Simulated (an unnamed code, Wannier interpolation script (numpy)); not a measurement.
# MnRh: Hall response at cheaper and tighter settings, part 3 of 3

Cheaper and tighter settings are run for MnRh. Which results move, and what do they cost?

unnamed code; PBEsol, plane waves, spinors with spin–orbit coupling; Wannier interpolation.

So far. Step 8 (Self-consistent run, the unnamed code): The run ends ferromagnetic, in the typed pattern. Step 8 (Self-consistent run, the unnamed code): Against the run before, the free energy moves by -55 meV an atom.

## Step 10: Interpolation on dense meshes

Level of this step: Wannier interpolation of PBEsol plane-wave DFT on spinors with spin-orbit coupling, norm-conserving fully relativistic potentials; rigid bands, intrinsic parts; majority spin along the axis (Wannier interpolation script (numpy)).

The script again builds its own model from the overlaps and sums it.

Contents of berry.in:

```
seed = w
model = projections
fermi_energy = 18.97257
temperature = 300
threads = 2
electrons = 16
moments = 0.000 -0.000 3.048  0.000 0.000 0.106
meshes = 18 18 15  36 36 30  54 54 45
reduce_mesh = true
outer_window = 10.76 62.27
frozen_window = 10.76 22.97
subspace_iterations = 15
spread_steps = 150
start = atomic
l_leaves_out = 2 5  # p shells of the metals
broadening = 0.1
plane = -0.5 -0.0 -0.5  1 0 0  0 0 1
plane_points = 61
node_window = 0.2
node_mesh = 14
tight_binding_limit = true
bands_file = bands.tsv
path = 0 0 0  0 0.5 0  0.5 0.5 0  0 0 0  0 0 0.5  0 0.5 0.5
check_window = 1.5
```

Started as:

```sh
$ python berry.py berry.in
```

The program printed:

```text
Wannier interpolation of Berry-phase quantities

 bands 88, functions 36, k-points 180 (6 6 5), neighbours 6
 states in the outer window: 63 to 71; frozen: 20 to 24
 subspace: Omega_I = 25.9070 A^2 after 15 iterations; least singular value of the projections 4.96e-02; spread descent 45 steps; share on the trial orbitals 0.9902
 total spread 42.1404 A^2
   n      centre (A)                     spread (A^2)
   1    0.0000    0.0000    0.0000     1.4672
   2    0.0000    0.0000    0.0000     1.4873
   3    0.0000    0.0000    0.0000     1.8177
   4    0.0000    0.0000    0.0000     1.8777
   5    0.0000    0.0000    0.0000     1.7486
   6    0.0000    0.0000    0.0000     1.8389
[...]
sums are averaged over 16 operations of the point group (8 with time reversal)
 Fermi level of the model for 16 electrons at 300 K: 18.9783 eV (+6 meV from the typed one)

 bands on the path within 1.5 eV of the Fermi level: miss against the run's own, r.m.s. 4.2 meV, largest 26 meV (1189 levels)
 model ready after 25 s

 anomalous Hall conductivity at the Fermi level (S/cm)
   mesh            T = 0: yz          zx          xy    |  T: yz          zx          xy       seconds   points summed
   18   18   15          0.0         0.0     -1105.1  |         0.0         0.0     -1340.8       7.1      4860
   36   36   30          0.0         0.0      -648.7  |         0.0         0.0     -1309.0      10.5      7200
   54   54   45          0.0         0.0     -1013.6  |         0.0         0.0     -1243.0      19.4     13500
 mesh 18 18 15: spin Hall z:xy x:yz y:zx     428.3    2448.6     274.3; orbital    2265.1    2208.0    2466.7; Nernst   0.000   0.000   2.081
 mesh 36 36 30: spin Hall z:xy x:yz y:zx     406.4    2096.8     115.0; orbital    1993.3    2291.3    2915.0; Nernst   0.000   0.000  -3.073
 mesh 54 54 45: spin Hall z:xy x:yz y:zx     393.7    2225.4     119.3; orbital    2185.4    2307.6    2411.5; Nernst   0.000   0.000  -1.604
 without the off-diagonal position elements, mesh 36 36 30, at T:         0.0         0.0     -1304.9
 largest part removed by the averaging on the shifted mesh 18 18 15 (noise of model and mesh): ahc 22, shc 170, ohc 266

 at the Fermi level, T = 300 K: states below 16.002, density of states 2.503 /eV a cell
 anomalous Nernst conductivity yz zx xy (A/(m K)):     0.000     0.000    -1.604
 plasma energies xx yy zz (eV):    5.924    5.924    6.756
 spin moment of the model (muB):    0.000    0.000    3.417
 orbital moment about the atoms (muB):   0.0000   0.0000   0.0186
 spin Hall conductivity ((hbar/e) S/cm); rows current, columns field
   x         0.0        0.0        0.0
             0.0        0.0     2225.4
             0.0     -119.3        0.0
   y         0.0        0.0    -2225.4
             0.0        0.0        0.0
           119.3        0.0        0.0
   z         0.0      393.7        0.0
          -393.7        0.0        0.0
             0.0        0.0        0.0
 orbital (atom-centred) Hall conductivity ((hbar/e) S/cm); rows current, columns field
   x         0.0        0.0        0.0
             0.0        0.0     2307.6
             0.0    -2411.5        0.0
   y         0.0        0.0    -2307.6
             0.0        0.0        0.0
          2411.5        0.0        0.0
   z         0.0     2185.4        0.0
         -2185.4        0.0        0.0
             0.0        0.0        0.0
[...]
curvature map on 61 x 61 points: largest |Omega| x y z (A^2)    41683.4        0.0    23373.4

 touching points of neighbouring bands within 0.2 eV: 40 found (13 s; the search isn't exhaustive)
    k (fractional)              lower band  E-EF (eV)  Chern number
   0.0157   0.4419  -0.5000       15       0.061 line or unresolved
   0.4419   0.0157  -0.5000       15       0.061 line or unresolved
  -0.4711  -0.0675   0.0000       17       0.153 line or unresolved
  -0.0675  -0.4711   0.0000       17       0.153 line or unresolved
  -0.3788   0.0000   0.1762       17      -0.067       +1
   0.0000  -0.3788   0.1762       17      -0.067       +1
   0.3788   0.0000   0.1762       17      -0.067       +1
   0.0000   0.3788   0.1762       17      -0.067       +1
  -0.3603  -0.3603  -0.3886       16      -0.082 line or unresolved
  -0.1203  -0.4848   0.5000       16       0.198 line or unresolved
  -0.4849  -0.1203  -0.5000       16       0.198 line or unresolved
  -0.0628   0.0267   0.0000       15       0.131 line or unresolved
   0.0267  -0.0628   0.0000       15       0.131 line or unresolved
  -0.1261   0.3677   0.0000       16      -0.097 line or unresolved
   0.3677  -0.1261   0.0000       16      -0.097 line or unresolved
   0.4292  -0.4292  -0.1042       13      -0.004       -1
  -0.4292   0.4292  -0.1042       13      -0.004       -1
  -0.4292   0.4292   0.1042       13      -0.004       +1
   0.4292  -0.4292   0.1042       13      -0.004       +1
  -0.3788   0.0000  -0.1762       17      -0.067       -1
   0.0000  -0.3788  -0.1762       17      -0.067       -1
   0.2286   0.1019   0.3498       17      -0.099 line or unresolved
   0.1019   0.2286   0.3498       17      -0.099 line or unresolved
   0.0000   0.3788  -0.1762       17      -0.067       -1
   0.3788   0.0000  -0.1762       17      -0.067       -1
   0.4482  -0.4015   0.0000       11      -0.118 line or unresolved
  -0.4015   0.4482   0.0000       11      -0.118 line or unresolved
   0.0000   0.0000  -0.1854       17       0.112       -1
   0.4292   0.4292  -0.1043       13      -0.004       -1
   0.0049   0.0712   0.0000       15       0.122 line or unresolved
   0.0712   0.0049   0.0000       15       0.122 line or unresolved
  -0.4042  -0.4470   0.0000       11      -0.089 line or unresolved
   0.0029  -0.2598   0.5000       17       0.065 line or unresolved
  -0.2598   0.0029  -0.5000       17       0.065 line or unresolved
   0.0000   0.0000  -0.1281       15       0.171       +1
  -0.3439  -0.1043   0.3064       16       0.024       +1
  -0.1043  -0.3439   0.3064       16       0.024       +1
   0.4292   0.4292   0.1042       13      -0.004       +1
   0.0000  -0.0410   0.3685       19      -0.101       +1
  -0.0410   0.0000   0.3685       19      -0.101       +1

 done after 90 s
```

The job ended after 91 s (2 threads of Arm Neoverse V1, shared host; peak memory 0.69 GiB; 2.3 min of CPU time).

The model follows the run's bands within 1.5 eV of the Fermi energy to 4.2 meV r.m.s. and 26 meV at worst, inside the 50 and 400 meV that were set as limits.

On the meshes from coarse to fine the Hall conductivity along the spin axis at 300 K reads -1341, -1309 and -1243 S/cm. The last step changes it by about 5 %.

On the meshes from coarse to fine the spin Hall component z:xy at 300 K reads 428, 406 and 394 (hbar/e) S/cm. The last step changes it by about 3 %.

## Step 11: Trends

| run | Hall conductivity along the spin axis (S/cm) | spin Hall conductivity ((hbar/e) S/cm) | miss along the path near the Fermi energy, r.m.s. (eV) | core-minutes |
| --- | --- | --- | --- | --- |
| 910 eV, SCF 6×6×5, Wannier 4×4×3 | -990 | 315 | 0.0317 | 9.5 |
| 1040 eV, SCF 8×8×6, Wannier 5×5×4 | -1055 | 425 | 0.0138 | 24 |
| 1310 eV, SCF 10×10×8, Wannier 6×6×5 | -1243 | 394 | 0.00415 | 28 |

The runs together. Table of anomalous Hall conductivity by shift of the Fermi energy, zero at the neutral filling:

| shift of the Fermi energy (eV) | 910 eV, SCF 6×6×5, Wannier 4×4×3 (S/cm) | 1040 eV, SCF 8×8×6, Wannier 5×5×4 (S/cm) | 1310 eV, SCF 10×10×8, Wannier 6×6×5 (S/cm) |
| --- | --- | --- | --- |
| -1.50 | 1001 | 1048 | 1001 |
| -1.35 | 689 | 1134 | 1053 |
| -1.20 | 222 | 530 | 400 |
| -1.05 | -66.6 | 106 | 87 |
| -0.95 | -272 | -310 | -293 |
| -0.80 | -80.3 | -438 | -184 |
| -0.65 | -592 | -670 | -671 |
| -0.50 | -1274 | -1334 | -1402 |
| -0.35 | -1164 | -1260 | -1248 |
| -0.20 | -1062 | -1285 | -1270 |
| -0.05 | -1153 | -1098 | -1443 |
| 0.00 | -990 | -1055 | -1243 |
| 0.05 | -865 | -1228 | -1243 |
| 0.20 | -1178 | -1414 | -1516 |
| 0.35 | -1008 | -1022 | -1115 |
| 0.50 | -745 | -596 | -747 |
| 0.65 | -844 | -598 | -754 |
| 0.80 | -495 | -568 | -549 |
| 0.95 | -361 | -417 | -580 |
| 1.05 | -157 | -388 | -1160 |
| 1.20 | -188 | -158 | -135 |
| 1.35 | -91.9 | -95.5 | -315 |
| 1.50 | -371 | -67.7 | -213 |

## Step 12: Results

| Property | Result |
| --- | --- |
| Hall conductivity along the spin axis, 910 eV, SCF 6×6×5, Wannier 4×4×3 | -990 S/cm, in doubt |
| Hall conductivity along the spin axis, 1040 eV, SCF 8×8×6, Wannier 5×5×4 | -1055 S/cm, in doubt |
| Hall conductivity along the spin axis, 1310 eV, SCF 10×10×8, Wannier 6×6×5 | -1243 S/cm |

In words: From the first to the last of the runs compared the Hall conductivity along the spin axis goes from -990 to -1243 S/cm, at 2.9 times the cost; the last two runs differ by about 188, less than the last mesh step of their own sums (718), so at the Fermi energy no effect of these settings is shown. In doubt for 910 eV, SCF 6×6×5, Wannier 4×4×3: the Hall value (not converged in the mesh) and the spin Hall value (not converged in the mesh; on the coarsest mesh the averaging over the point group removed a part that isn't small against it). In doubt for 1040 eV, SCF 8×8×6, Wannier 5×5×4: the Hall value (not converged in the mesh) and the spin Hall value (not converged in the mesh). The spin Hall value goes 315? → 425? → 394 (? marks a value in doubt). The net moment goes 3.33 → 3.51 → 3.38 μB, and the miss along the path 32 → 14 → 4.2 meV. Only the intrinsic part is computed; wherever there are carriers, scattering adds side-jump and skew parts of either sign. The typed magnetic state was kept; it was not shown to be the lowest, and a real sample may order otherwise.

[Logs and program files are shortened in this print: banners, set-up blocks, solver, clock and traceback lines can be left out without a mark of their own.]

[Logs are printed without paths, hosts, clocks, repeated set-up lines and the standing remarks that a program may print on its own settings, such as how far it seeks lower states.]

[Hosts, paths, dates, database ids (printed as entryN), source tags and the programs' standing remarks are cut or masked in the printed files.]

[Where a cell is said to come from a database of computed structures, the database is the Materials Project.]

[Lattice constants of own cells that a recipe calls measured were typed without a cited source.]
